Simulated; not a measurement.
# Ir (Fm-3m) as a conductor: channels at the Fermi level, part 2 of 2

Is Ir (Fm-3m) a good ballistic conductor?

unnamed code; plane-wave DFT, LDA, PAW files; ballistic transport by layer matching (Landauer), zero bias.

So far, lead conductance per cell (G₀): step 3 (current along the normal of (100)) 1.96.

## (7) Figures of merit

This step: plane-wave DFT, LDA, PAW files; ballistic transport by layer matching (Landauer), zero bias; Drude sums at 300 K from the states by energy.

Numbers from this step:

* neutral level: -0.02272 eV from the run's Fermi level
* DOS at the Fermi level: 0.8898 states/eV a cell
* DOS at the Fermi level per atom: 0.8898 states/eV an atom
* plasma energies: 10.76, 10.76, 10.76 eV
* r.m.s. Fermi speed: 836783 m/s
* resistivity × relaxation time, principal values: 4.23e-22, 4.23e-22, 4.23e-22 Ω m s
* resistivity × relaxation time: 4.23e-22 Ω m s

Conductivity over relaxation time, 300 K, Cartesian axes of the cell (S/(m s)):

```
2366800000000000000000                      0                      0
                     0 2366800000000000000000                      0
                     0                      0 2366800000000000000000
```

Table of density of states, thermal kernel of 300 K by energy, zero at the neutral level; read off at these points:

energy (eV), density of states, thermal kernel of 300 K (states/eV a cell) and a bar from the least value:
```
    -1.50       1.05 ################
    -1.40       0.95 #############
    -1.35       0.91 ############
    -1.25       0.89 ###########
    -1.20       0.93 #############
    -1.10       0.95 #############
    -1.00       0.91 ############
    -0.95       0.89 ###########
    -0.85       0.87 ###########
    -0.75       0.85 ##########
    -0.70       0.84 ##########
    -0.60       0.84 ##########
    -0.55       0.83 ##########
    -0.45       0.83 ##########
    -0.35       0.84 ##########
    -0.30       0.84 ##########
    -0.20       0.85 ##########
    -0.10       0.87 ###########
    -0.05       0.88 ###########
     0.00       0.89 ###########
     0.05       0.90 ############
     0.10       0.92 ############
     0.20       0.96 #############
     0.30       1.02 ###############
     0.35       1.05 ################
     0.45       1.16 ###################
     0.55       1.36 #########################
     0.60       1.46 ############################
     0.70       1.51 #############################
     0.75       1.52 ##############################
     0.85       1.53 ##############################
     0.95       1.40 ##########################
     1.00       1.26 ######################
     1.10       1.05 ################
     1.20       0.86 ###########
     1.25       0.78 ########
     1.35       0.68 #####
     1.40       0.64 ####
     1.50       0.50
```

The squared plasma energy, xx = yy = zz by chemical potential, zero at the neutral level:

| chemical potential (eV) | squared plasma energy, xx = yy = zz (eV²) |
| --- | --- |
| -1.50 | 110 |
| -1.40 | 109 |
| -1.30 | 107 |
| -1.20 | 106 |
| -1.10 | 106 |
| -1.00 | 106 |
| -0.90 | 106 |
| -0.80 | 107 |
| -0.65 | 108 |
| -0.55 | 109 |
| -0.45 | 111 |
| -0.35 | 112 |
| -0.25 | 113 |
| -0.15 | 114 |
| -0.05 | 115 |
| 0.00 | 116 |
| 0.05 | 116 |
| 0.15 | 117 |
| 0.25 | 118 |
| 0.35 | 118 |
| 0.45 | 118 |
| 0.55 | 118 |
| 0.65 | 116 |
| 0.80 | 108 |
| 0.90 | 99.0 |
| 1.00 | 90.2 |
| 1.10 | 84.3 |
| 1.20 | 81.1 |
| 1.30 | 79.5 |
| 1.40 | 78.1 |
| 1.50 | 76.3 |

The last column is rho x lambda for a spherical Fermi surface alone. Sharvin, by row:

| run | G per area (S/m²) | 0.75 / (G per area) (Ω m²) |
| --- | --- | --- |
| hkl100 | 2.07e15 | 3.63e-16 |
| hkl110 | 2.05e15 | 3.66e-16 |
| hkl111 | 1.95e15 | 3.84e-16 |
| hkl211 | 2.03e15 | 3.70e-16 |

## (8) Current along the normal of (111), with changed settings

The run is repeated with changed settings as a check of sensitivity.

This step: plane-wave DFT, LDA, PAW files; ballistic transport by layer matching (Landauer), zero bias; changed: output.transmission.kmesh = [18, 18], output.transmission.kmesh = [18, 18].

System of this step: Ir. The structure is cubic, space group Fm-3m (No. 225). The conventional cell has a = 3.831 Å, b = 3.831 Å, c = 3.831 Å, α = 90.00°, β = 90.00°, γ = 90.00°. Nearest to Ir lie 12 Ir at 2.71 Å. built on the (1 1 1) plane.

The input, input.yaml:

```yaml
crystal:
  lattice:
    - [2.7090675001, 0.0, 0.0]
    - [-1.35453375, 2.3461212756, 0.0]
    - [0.0, 0.0, 6.635833054]
  atoms:
    - { symbol: Ir, position: [0.0, 0.0, 0.0] }
    - { symbol: Ir, position: [0.3333333333, 0.6666666667, 0.3333333333] }
    - { symbol: Ir, position: [0.6666666667, 0.3333333333, 0.6666666667] }
hamiltonian:
  xc: lda
scf:
  occupations: { method: fermi_dirac, width: 0.1 }
kpoints:
  mp_grid: { grid: [17, 17, 6] }
output:
  transmission:
    leads: [[0, 0]]
    kmesh: [18, 18]
    e_range: [-0.27, 0.27]
    de: 0.036
```

On the command line:

```
dft run input.yaml --threads 2 --pin off --max-ram 4096MiB --backend cpu --events-out ev --progress --plain --runs-dir out
```

Wall time 20 s (2 threads of Intel Xeon 6975P-C (Granite Rapids), shared host); peak memory 0.48 GiB.

Residual by cycle:

cycle, log10 residual and a bar from the least value:
```
        1       -2.6 ##############################
        2       -3.1 ###########################
        3       -5.0 #################
        4       -6.0 ###########
        5       -7.0 ######
        6       -8.0
```

The run finished with changed settings (output.transmission.kmesh = [18, 18] and output.transmission.kmesh = [18, 18]); it serves as a test.

The two runs compared:

| quantity | this run | sound run | difference |
| --- | --- | --- | --- |
| ballistic conductance of the lead (S/m²) | 1.875e15 | 1.954e15 | -7.9e13 |
| lead conductance per cell (G₀) | 1.5384 | 1.6031 | -0.0647 |

## (9) Results

| Property | Result |
| --- | --- |
| Sharvin conductance along the normal of (100) | 2.1e15 S/m² |
| Sharvin conductance along the normal of (110) | 2.1e15 S/m² |
| Sharvin conductance along the normal of (111) | 2.0e15 S/m² |
| Sharvin conductance along the normal of (211) | 2.0e15 S/m² |
| DOS at the Fermi level per atom | 0.890 states/eV an atom |
| r.m.s. Fermi speed | 8.4e5 m/s |
| resistivity × relaxation time | 4.2e-22 Ω m s |

**Reading.** Ir (Fm-3m) conducts ballistically at 2.0 to 2.1×10¹⁵ S/m², above copper's free-electron value, G0 k_F²/4π = 1.14×10¹⁵ S/m² for k_F = 1.36 Å⁻¹. The mean over these directions is 2.0×10¹⁵ S/m²; for a spherical Fermi surface 3/(4 G/A) would give ρλ = 3.7×10⁻¹⁶ Ω m², and narrow wires want a small ρλ. The best direction conducts 5.7 % more than the worst; with an error estimate of up to 5.1 % on each value, that isn't resolved. This Fermi surface has several sheets, so the spherical formula is a guide alone. With the measured resistivity, 4.7 µΩ cm at 273 K (CRC Handbook of Chemistry and Physics, 84th ed., 2003, Electrical Resistivity of Pure Metals), ρτ gives a relaxation time of 9.0 fs and a mean free path near 7.5 nm. A ballistic conductance counts channels; it says nothing of how often electrons scatter. Spin-orbit coupling is left out, which matters for Ir.

[Logs are printed without paths, hosts, clocks, repeated set-up lines and the standing remarks that a program may print on its own settings, such as how far it seeks lower states.]

[Hosts, paths, dates, database ids (printed as entryN), source tags and the programs' standing remarks are cut or masked in the printed files.]
